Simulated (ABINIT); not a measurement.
# Beyond one shot: LiBr (P6_3mc), part 2 of 3

Wanted: G0W0 and self-consistent gaps of LiBr (P6_3mc), with the cost of the cycles.

ABINIT 10.8.3; LDA and many-body steps on it, plane waves. Known limits of the many-body steps: not at the basis limit; no spin-orbit coupling; coarse k mesh.

So far. Step 5 (evGW0, cycle 1): Against G0W0 in ABINIT (3×3×2 mesh, 75 bands, screening to 106.1 eV, Godby-Needs plasmon pole), the gap moves by +0.482 eV. This first cycle still uses the starting levels; it takes the full correction, at all points of the mesh, and its linearised value is 7.046 eV. Step 6 (evGW0, cycle 2): Against the cycle before, the gap moves by −0.137 eV.

**7. evGW0, cycle 3**

Level of this step: evGW0 on LDA, plane waves, norm-conserving pseudopotentials (ABINIT).

File run.abi:

```
acell 3*1.0 Angstrom
rprim 
  4.139870978409 -0.000000000002 0.000000000000
  -2.069935489203 3.585233435693 0.000000000000
  0.000000000000 0.000000000000 6.693291490000
ntypat 2
znucl 3 35
natom 4
typat 1 1 2 2
xred 
  0.666666666667 0.333333333333 0.876875240000
  0.333333333333 0.666666666667 0.376875240000
  0.666666666667 0.333333333333 0.498122760000
  0.333333333333 0.666666666667 0.998122760000
pp_dirpath "pseudos"
pseudos "Li.upf, Br.upf"
ecut 33
ngkpt 3 3 2
nshiftk 1
shiftk 0 0 0
kptopt 1
chksymbreak 0
istwfk *1
occopt 1
irdwfk 1
optdriver 4
nband 75
gwcalctyp 10
ecutsigx 33
symsigma 1
nkptgw 6
kptgw 
  0.0000000000 0.0000000000 0.0000000000
  0.3333333333 0.0000000000 0.0000000000
  0.3333333333 0.3333333333 0.0000000000
  0.0000000000 0.0000000000 0.5000000000
  0.3333333333 0.0000000000 0.5000000000
  0.3333333333 0.3333333333 0.5000000000
bdgw 
  1 18
  1 18
  1 18
  1 18
  1 18
  1 18
ecuteps 3.9
irdscr 1
ppmodel 1
irdqps 1
indata_prefix "in"
outdata_prefix "out"
tmpdata_prefix "tmp"
```

Run with:

```
$ OMP_NUM_THREADS=1 mpirun -n 4 abinit run.abi > log
```

Output:

```text
.Version 10.8.3 of ABINIT. v10.8.2 released Aug 2026.

 Symmetries : space group P6_3 m c (#186); Bravais hP (primitive hexag.)
[... echo of the input left out ...]
== DATASET  1 ==================================================================
-   mpi_nproc: 4, omp_nthreads: 1 (-1 if OMP is not activated)

--- !DatasetInfo
iteration_state: {dtset: 1, }
dimensions: {natom: 4, nkpt: 6, mband: 75, nsppol: 1, nspinor: 1, nspden: 1, mpw: 6102, }
cutoff_energies: {ecut:  33.0, pawecutdg:  -1.0, }
[...]
.  kptgw no:  4; Maximum DeltaE = (   0.138   0.028) for band index:  3
.  kptgw no:  5; Maximum DeltaE = (   0.076   0.030) for band index:  3
.  kptgw no:  6; Maximum DeltaE = (   0.058   0.087) for band index:  3

== END DATASET(S) ==============================================================
================================================================================

 -outvars: echo values of variables after computation  --------
           etotal      0.0000000000E+00
            nband          75
             nkpt           6
          spgroup         186
 [... the other variables as echoed above ...]

 Calculation completed.
```

Elapsed: 1.8 min, on 4 MPI ranks of Intel Xeon Platinum 8259CL at 2.50GHz (Skylake/Cascade Lake), shared host; peak memory 1.5 GiB.

Numbers from this step:

| Quantity | Value |
| --- | --- |
| quasiparticle gap on the mesh | 7.399 eV |
| gap of the density functional on the mesh | 4.634 eV |
| k of the valence top | 0, 0, 0 |
| k of the conduction bottom | 0, 0, 0 |
| least direct quasiparticle gap on the computed points | 7.399 eV |

Against the cycle before, the gap moves by +0.008 eV.

**8. Screening, 3×3×2 mesh, 75 bands, screening to 106.1 eV**

This step: RPA screening on LDA, plane waves, norm-conserving pseudopotentials.

File run.abi:

```
acell 3*1.0 Angstrom
rprim 
  4.139870978409 -0.000000000002 0.000000000000
  -2.069935489203 3.585233435693 0.000000000000
  0.000000000000 0.000000000000 6.693291490000
ntypat 2
znucl 3 35
natom 4
typat 1 1 2 2
xred 
  0.666666666667 0.333333333333 0.876875240000
  0.333333333333 0.666666666667 0.376875240000
  0.666666666667 0.333333333333 0.498122760000
  0.333333333333 0.666666666667 0.998122760000
pp_dirpath "pseudos"
pseudos "Li.upf, Br.upf"
ecut 33
ngkpt 3 3 2
nshiftk 1
shiftk 0 0 0
kptopt 1
chksymbreak 0
istwfk *1
occopt 1
irdwfk 1
optdriver 3
nband 75
ecuteps 3.9
inclvkb 2
awtr 1
symchi 1
gwcalctyp 10
mbpt_sciss 2.926 eV
nqptdm 1
qptdm 
  0 0 0
indata_prefix "in"
outdata_prefix "out"
tmpdata_prefix "tmp"
```

Output:

```text
.Version 10.8.3 of ABINIT. v10.8.2 released Aug 2026.

 Symmetries : space group P6_3 m c (#186); Bravais hP (primitive hexag.)
[... echo of the input left out ...]
== DATASET  1 ==================================================================
-   mpi_nproc: 4, omp_nthreads: 1 (-1 if OMP is not activated)

--- !DatasetInfo
iteration_state: {dtset: 1, }
dimensions: {natom: 4, nkpt: 6, mband: 75, nsppol: 1, nspinor: 1, nspden: 1, mpw: 6102, }
cutoff_energies: {ecut:  33.0, pawecutdg:  -1.0, }
electrons: {nelect:   2.00000000E+01, charge:   0.00000000E+00, occopt:   1.00000000E+00, tsmear:   1.00000000E-02, }

 SCREENING: Calculation of the susceptibility and dielectric matrices

 Based on a program developped by R.W. Godby, V. Olevano, G. Onida, and L. Reining.
 Incorporated in ABINIT by V. Olevano, G.-M. Rignanese, and M. Torrent.
.Using double precision arithmetic ; gwpc =  8

[... cell and pseudopotentials left out ...]
--------------------------------------------------------------------------------

 ==== K-mesh for the wavefunctions ====
 Number of points in the irreducible wedge :     6
[... list of points left out ...]
 Together with 12 symmetry operations and time-reversal symmetry
 yields    18 points in the full Brillouin Zone.

 ==== Q-mesh for the screening function ====
 Number of points in the irreducible wedge :     6
[... list of points left out ...]
 Together with 12 symmetry operations and time-reversal symmetry
 yields    18 points in the full Brillouin Zone.

 setmesh: FFT mesh size selected  =    27x   27x   48
          total number of points  =        34992

 vcoul_init : cutoff-mode = AUXILIARY_FUNCTION
 q-points for optical limit:   1
     1)      0.000010    0.000020    0.000030

 Dielectric matrix will be calculated only for some
 selected q points provided by the user through the input variables
 nqptdm and qptdm

- screening: taking advantage of time-reversal symmetry
- Maximum band index for partially occupied states nbvw = 10
- Remaining bands to be divided among processors   nbcw = 65
- Number of bands treated by each node ~16

 rdqps: reading QP wavefunctions of the previous step
        looking for file in_QPS
 file not found, 1st iteration initialized with KS eigenelements

 screening : performing a first self-consistency
 update of the energies in W by a scissor operator
 applying a scissor operator of [eV] :   2.926

 Number of electrons calculated from density =   20.0000; Expected =   20.0000
 average of density, n =  0.029832
 r_s =    2.0002
 omega_plasma =   16.6610 [eV]

 calculating chi0 at frequencies [eV] :
  1    0.000000E+00    0.000000E+00
  2    0.000000E+00    1.666097E+01

--------------------------------------------------------------------------------
  q-point number  1        q = ( 0.000000, 0.000000, 0.000000) [r.l.u.]
--------------------------------------------------------------------------------
[... chi0 elements left out ...]
 For q-point:  0.000010 0.000020 0.000030
  dielectric constant =   2.3850
  dielectric constant without local fields =   2.7516

  Average fulfillment of the sum rule on Im[epsilon] for q-point    1 :     79.55  [%]
[... wings left out ...]
== END DATASET(S) ==============================================================
================================================================================

 -outvars: echo values of variables after computation  --------
           etotal      0.0000000000E+00
            nband          75
             nkpt           6
          spgroup         186
 [... the other variables as echoed above ...]

 Calculation completed.
```

Wall time 11 s (4 MPI ranks); peak memory 0.78 GiB; 41 s of CPU time.

Numbers from this step:

* ε∞ with local fields, on this mesh, along the program's q direction: 2.385
* the same without local fields: 2.752
* plasma frequency: 16.66 eV
* plane waves in the screening matrix: 251

This screening uses the functional's bands under a rigid shift, the mean opening of the cycle before.

**9. Screening, 3×3×2 mesh, 75 bands, screening to 106.1 eV**

This step: RPA screening on LDA from quasiparticle energies, plane waves, norm-conserving pseudopotentials.

run.abi, as its differences from that of step 8:

```diff
@@ -31,7 +31,11 @@
 symchi 1
+irdqps 1
 gwcalctyp 10
-mbpt_sciss 2.926 eV
-nqptdm 1
+nqptdm 5
 qptdm 
-  0 0 0
+  0.3333333333 0.0000000000 0.0000000000
+  0.3333333333 0.3333333333 0.0000000000
+  0.0000000000 0.0000000000 0.5000000000
+  0.3333333333 0.0000000000 0.5000000000
+  0.3333333333 0.3333333333 0.5000000000
 indata_prefix "in"
```

File mrgscr.stdin:

```
2
merged
q0_SCR
out_SCR
1
```

Run with:

```
$ OMP_NUM_THREADS=1 mpirun -n 4 abinit run.abi > log; mrgscr < mrgscr.stdin
```

Output:

```text
.Version 10.8.3 of ABINIT. v10.8.2 released Aug 2026.

 Symmetries : space group P6_3 m c (#186); Bravais hP (primitive hexag.)
[... echo of the input left out ...]
== DATASET  1 ==================================================================
-   mpi_nproc: 4, omp_nthreads: 1 (-1 if OMP is not activated)

--- !DatasetInfo
iteration_state: {dtset: 1, }
dimensions: {natom: 4, nkpt: 6, mband: 75, nsppol: 1, nspinor: 1, nspden: 1, mpw: 6102, }
cutoff_energies: {ecut:  33.0, pawecutdg:  -1.0, }
[...]
q-point number  1        q = ( 0.333333, 0.000000, 0.000000) [r.l.u.]
--------------------------------------------------------------------------------
[... chi0 elements left out ...]
  Average fulfillment of the sum rule on Im[epsilon] for q-point    2 :     86.75  [%]

--------------------------------------------------------------------------------
  q-point number  2        q = ( 0.333333, 0.333333, 0.000000) [r.l.u.]
--------------------------------------------------------------------------------
[... chi0 elements left out ...]
  Average fulfillment of the sum rule on Im[epsilon] for q-point    3 :     82.02  [%]

 [... 3 further q-points ...]
```

It took 18 s on 4 MPI ranks; peak memory 0.71 GiB.

Numbers from this step:

```yaml
plasma_frequency: 16.66 eV
plane_waves_in_the_screening_matrix: 251
```

This screening reads the quasiparticle levels of the cycle before.

**10. evGW, cycle 1**

This step: evGW on LDA, plane waves, norm-conserving pseudopotentials.

run.abi, as its differences from that of step 9:

```diff
@@ -25,12 +25,10 @@
 irdwfk 1
-optdriver 3
+optdriver 4
 nband 75
-ecuteps 3.9
-inclvkb 2
-awtr 1
-symchi 1
-irdqps 1
 gwcalctyp 10
-nqptdm 5
-qptdm 
+ecutsigx 33
+symsigma 1
+nkptgw 6
+kptgw 
+  0.0000000000 0.0000000000 0.0000000000
   0.3333333333 0.0000000000 0.0000000000
@@ -40,2 +38,13 @@
   0.3333333333 0.3333333333 0.5000000000
+bdgw 
+  1 18
+  1 18
+  1 18
+  1 18
+  1 18
+  1 18
+ecuteps 3.9
+irdscr 1
+ppmodel 1
+irdqps 1
 indata_prefix "in"
```

Run with:

```
$ OMP_NUM_THREADS=1 mpirun -n 4 abinit run.abi > log
```

Output:

```text
.Version 10.8.3 of ABINIT. v10.8.2 released Aug 2026.

 Symmetries : space group P6_3 m c (#186); Bravais hP (primitive hexag.)
[... echo of the input left out ...]
== DATASET  1 ==================================================================
-   mpi_nproc: 4, omp_nthreads: 1 (-1 if OMP is not activated)

--- !DatasetInfo
iteration_state: {dtset: 1, }
dimensions: {natom: 4, nkpt: 6, mband: 75, nsppol: 1, nspinor: 1, nspden: 1, mpw: 6102, }
cutoff_energies: {ecut:  33.0, pawecutdg:  -1.0, }
[...]
.  kptgw no:  4; Maximum DeltaE = (  -0.816  -0.031) for band index:  3
.  kptgw no:  5; Maximum DeltaE = (  -0.764   0.003) for band index:  3
.  kptgw no:  6; Maximum DeltaE = (  -0.769  -0.035) for band index:  3

== END DATASET(S) ==============================================================
================================================================================

 -outvars: echo values of variables after computation  --------
           etotal      0.0000000000E+00
            nband          75
             nkpt           6
          spgroup         186
 [... the other variables as echoed above ...]

 Calculation completed.
```

Run time: 1.8 min. Hardware: 4 MPI ranks; peak memory 1.5 GiB; 7.2 min of CPU time.

Numbers from this step:

```yaml
quasiparticle_gap_on_the_mesh: 7.901 eV
gap_of_the_density_functional_on_the_mesh: 4.634 eV
k_of_the_valence_top: 0, 0, 0
k_of_the_conduction_bottom: 0, 0, 0
least_direct_quasiparticle_gap_on_the_computed_points: 7.901 eV
```

Against G0W0 in ABINIT (3×3×2 mesh, 75 bands, screening to 106.1 eV, Godby-Needs plasmon pole), the gap moves by +0.855 eV.

**11. Screening, 3×3×2 mesh, 75 bands, screening to 106.1 eV**

This step: RPA screening on LDA, plane waves, norm-conserving pseudopotentials.

File run.abi:

```
acell 3*1.0 Angstrom
rprim 
  4.139870978409 -0.000000000002 0.000000000000
  -2.069935489203 3.585233435693 0.000000000000
  0.000000000000 0.000000000000 6.693291490000
ntypat 2
znucl 3 35
natom 4
typat 1 1 2 2
xred 
  0.666666666667 0.333333333333 0.876875240000
  0.333333333333 0.666666666667 0.376875240000
  0.666666666667 0.333333333333 0.498122760000
  0.333333333333 0.666666666667 0.998122760000
pp_dirpath "pseudos"
pseudos "Li.upf, Br.upf"
ecut 33
ngkpt 3 3 2
nshiftk 1
shiftk 0 0 0
kptopt 1
chksymbreak 0
istwfk *1
occopt 1
irdwfk 1
optdriver 3
nband 75
ecuteps 3.9
inclvkb 2
awtr 1
symchi 1
gwcalctyp 10
mbpt_sciss 3.454 eV
nqptdm 1
qptdm 
  0 0 0
indata_prefix "in"
outdata_prefix "out"
tmpdata_prefix "tmp"
```

Output:

```text
.Version 10.8.3 of ABINIT. v10.8.2 released Aug 2026.

 Symmetries : space group P6_3 m c (#186); Bravais hP (primitive hexag.)
[... echo of the input left out ...]
== DATASET  1 ==================================================================
-   mpi_nproc: 4, omp_nthreads: 1 (-1 if OMP is not activated)

--- !DatasetInfo
iteration_state: {dtset: 1, }
dimensions: {natom: 4, nkpt: 6, mband: 75, nsppol: 1, nspinor: 1, nspden: 1, mpw: 6102, }
cutoff_energies: {ecut:  33.0, pawecutdg:  -1.0, }
[...]
[... chi0 elements left out ...]
 For q-point:  0.000010 0.000020 0.000030
  dielectric constant =   2.3307
  dielectric constant without local fields =   2.6749

  Average fulfillment of the sum rule on Im[epsilon] for q-point    1 :     81.38  [%]
[... wings left out ...]
== END DATASET(S) ==============================================================
================================================================================

 -outvars: echo values of variables after computation  --------
           etotal      0.0000000000E+00
            nband          75
             nkpt           6
          spgroup         186
 [... the other variables as echoed above ...]

 Calculation completed.
```

It took 10 s on 4 MPI ranks; peak memory 0.8 GiB.

This step gave:

```
ε∞ with local fields, on this mesh, along the program's q direction : 2.331
the same without local fields                                       : 2.675
plasma frequency                                                    : 16.66 eV
plane waves in the screening matrix                                 : 251
```

This screening uses the functional's bands under a rigid shift, the mean opening of the cycle before.

**12. Screening, 3×3×2 mesh, 75 bands, screening to 106.1 eV**

This step: RPA screening on LDA from quasiparticle energies, plane waves, norm-conserving pseudopotentials.

run.abi, as its differences from that of step 11:

```diff
@@ -31,7 +31,11 @@
 symchi 1
+irdqps 1
 gwcalctyp 10
-mbpt_sciss 3.454 eV
-nqptdm 1
+nqptdm 5
 qptdm 
-  0 0 0
+  0.3333333333 0.0000000000 0.0000000000
+  0.3333333333 0.3333333333 0.0000000000
+  0.0000000000 0.0000000000 0.5000000000
+  0.3333333333 0.0000000000 0.5000000000
+  0.3333333333 0.3333333333 0.5000000000
 indata_prefix "in"
```

mrgscr.stdin is that of step 9.

Run with:

```
$ OMP_NUM_THREADS=1 mpirun -n 4 abinit run.abi > log; mrgscr < mrgscr.stdin
```

Output:

```text
.Version 10.8.3 of ABINIT. v10.8.2 released Aug 2026.

 Symmetries : space group P6_3 m c (#186); Bravais hP (primitive hexag.)
[... echo of the input left out ...]
== DATASET  1 ==================================================================
-   mpi_nproc: 4, omp_nthreads: 1 (-1 if OMP is not activated)

--- !DatasetInfo
iteration_state: {dtset: 1, }
dimensions: {natom: 4, nkpt: 6, mband: 75, nsppol: 1, nspinor: 1, nspden: 1, mpw: 6102, }
cutoff_energies: {ecut:  33.0, pawecutdg:  -1.0, }
[...]
q-point number  1        q = ( 0.333333, 0.000000, 0.000000) [r.l.u.]
--------------------------------------------------------------------------------
[... chi0 elements left out ...]
  Average fulfillment of the sum rule on Im[epsilon] for q-point    2 :     88.92  [%]

--------------------------------------------------------------------------------
  q-point number  2        q = ( 0.333333, 0.333333, 0.000000) [r.l.u.]
--------------------------------------------------------------------------------
[... chi0 elements left out ...]
  Average fulfillment of the sum rule on Im[epsilon] for q-point    3 :     83.89  [%]

 [... 3 further q-points ...]
```

Wall time 17 s (4 MPI ranks); peak memory 0.71 GiB.

Numbers from this step:

```
plasma frequency                    : 16.66 eV
plane waves in the screening matrix : 251
```

This screening reads the quasiparticle levels of the cycle before.

**13. evGW, cycle 2**

This step: evGW on LDA, plane waves, norm-conserving pseudopotentials.

run.abi, as its differences from that of step 12:

```diff
@@ -25,12 +25,10 @@
 irdwfk 1
-optdriver 3
+optdriver 4
 nband 75
-ecuteps 3.9
-inclvkb 2
-awtr 1
-symchi 1
-irdqps 1
 gwcalctyp 10
-nqptdm 5
-qptdm 
+ecutsigx 33
+symsigma 1
+nkptgw 6
+kptgw 
+  0.0000000000 0.0000000000 0.0000000000
   0.3333333333 0.0000000000 0.0000000000
@@ -40,2 +38,13 @@
   0.3333333333 0.3333333333 0.5000000000
+bdgw 
+  1 18
+  1 18
+  1 18
+  1 18
+  1 18
+  1 18
+ecuteps 3.9
+irdscr 1
+ppmodel 1
+irdqps 1
 indata_prefix "in"
```

Run with:

```
$ OMP_NUM_THREADS=1 mpirun -n 4 abinit run.abi > log
```

Output:

```text
.Version 10.8.3 of ABINIT. v10.8.2 released Aug 2026.

 Symmetries : space group P6_3 m c (#186); Bravais hP (primitive hexag.)
[... echo of the input left out ...]
== DATASET  1 ==================================================================
-   mpi_nproc: 4, omp_nthreads: 1 (-1 if OMP is not activated)

--- !DatasetInfo
iteration_state: {dtset: 1, }
dimensions: {natom: 4, nkpt: 6, mband: 75, nsppol: 1, nspinor: 1, nspden: 1, mpw: 6102, }
cutoff_energies: {ecut:  33.0, pawecutdg:  -1.0, }
[...]
.  kptgw no:  4; Maximum DeltaE = (   0.068  -0.024) for band index:  3
.  kptgw no:  5; Maximum DeltaE = (  -0.055   0.000) for band index:  1
.  kptgw no:  6; Maximum DeltaE = (   0.060   0.001) for band index:  4

== END DATASET(S) ==============================================================
================================================================================

 -outvars: echo values of variables after computation  --------
           etotal      0.0000000000E+00
            nband          75
             nkpt           6
          spgroup         186
 [... the other variables as echoed above ...]

 Calculation completed.
```

Wall time 2 min (4 MPI ranks); peak memory 1.5 GiB.

Numbers from this step:

| Property | Result |
| --- | --- |
| quasiparticle gap on the mesh | 7.973 eV |
| gap of the density functional on the mesh | 4.634 eV |
| k of the valence top | 0, 0, 0 |
| k of the conduction bottom | 0, 0, 0 |
| least direct quasiparticle gap on the computed points | 7.973 eV |

Against the cycle before, the gap moves by +0.072 eV.

**14. Screening, 3×3×2 mesh, 75 bands, screening to 106.1 eV**

This step: RPA screening on LDA, plane waves, norm-conserving pseudopotentials.

File run.abi:

```
acell 3*1.0 Angstrom
rprim 
  4.139870978409 -0.000000000002 0.000000000000
  -2.069935489203 3.585233435693 0.000000000000
  0.000000000000 0.000000000000 6.693291490000
ntypat 2
znucl 3 35
natom 4
typat 1 1 2 2
xred 
  0.666666666667 0.333333333333 0.876875240000
  0.333333333333 0.666666666667 0.376875240000
  0.666666666667 0.333333333333 0.498122760000
  0.333333333333 0.666666666667 0.998122760000
pp_dirpath "pseudos"
pseudos "Li.upf, Br.upf"
ecut 33
ngkpt 3 3 2
nshiftk 1
shiftk 0 0 0
kptopt 1
chksymbreak 0
istwfk *1
occopt 1
irdwfk 1
optdriver 3
nband 75
ecuteps 3.9
inclvkb 2
awtr 1
symchi 1
gwcalctyp 10
mbpt_sciss 3.528 eV
nqptdm 1
qptdm 
  0 0 0
indata_prefix "in"
outdata_prefix "out"
tmpdata_prefix "tmp"
```

Output:

```text
.Version 10.8.3 of ABINIT. v10.8.2 released Aug 2026.

 Symmetries : space group P6_3 m c (#186); Bravais hP (primitive hexag.)
[... echo of the input left out ...]
== DATASET  1 ==================================================================
-   mpi_nproc: 4, omp_nthreads: 1 (-1 if OMP is not activated)

--- !DatasetInfo
iteration_state: {dtset: 1, }
dimensions: {natom: 4, nkpt: 6, mband: 75, nsppol: 1, nspinor: 1, nspden: 1, mpw: 6102, }
cutoff_energies: {ecut:  33.0, pawecutdg:  -1.0, }
[...]
[... chi0 elements left out ...]
 For q-point:  0.000010 0.000020 0.000030
  dielectric constant =   2.3234
  dielectric constant without local fields =   2.6647

  Average fulfillment of the sum rule on Im[epsilon] for q-point    1 :     81.63  [%]
[... wings left out ...]
== END DATASET(S) ==============================================================
================================================================================

 -outvars: echo values of variables after computation  --------
           etotal      0.0000000000E+00
            nband          75
             nkpt           6
          spgroup         186
 [... the other variables as echoed above ...]

 Calculation completed.
```

It took 8.9 s on 4 MPI ranks; peak memory 0.67 GiB.

This step gave:

```yaml
eps_infinity_with_local_fields_on_this_mesh_along_the_program_s_q_direction: 2.323
the_same_without_local_fields: 2.665
plasma_frequency: 16.66 eV
plane_waves_in_the_screening_matrix: 251
```

This screening uses the functional's bands under a rigid shift, the mean opening of the cycle before.

[end of part 2 of 3]

[Paths, hosts, dates, memory and timing lines, banners, echoed tables and standing remarks are left out of the program output.]

[Logs are printed without paths, hosts, clocks, repeated set-up lines and the standing remarks that a program may print on its own settings, such as how far it seeks lower states.]

[Runs of the session that timed out or met a known fault of the program may be left out.]

[Hosts, paths, dates, database ids (printed as entryN), source tags and the programs' standing remarks are cut or masked in the printed files.]

[G0W0 gaps are taken among the corrected bands and points alone; a level outside them can change the order at an edge.]

[Where the unnamed code stands beside ABINIT at settings called matched, ABINIT's density can come from a denser mesh and the files from another edition; pairs whose starting gaps differed by over 0.03 eV were left out, so agreement reads better than it is.]
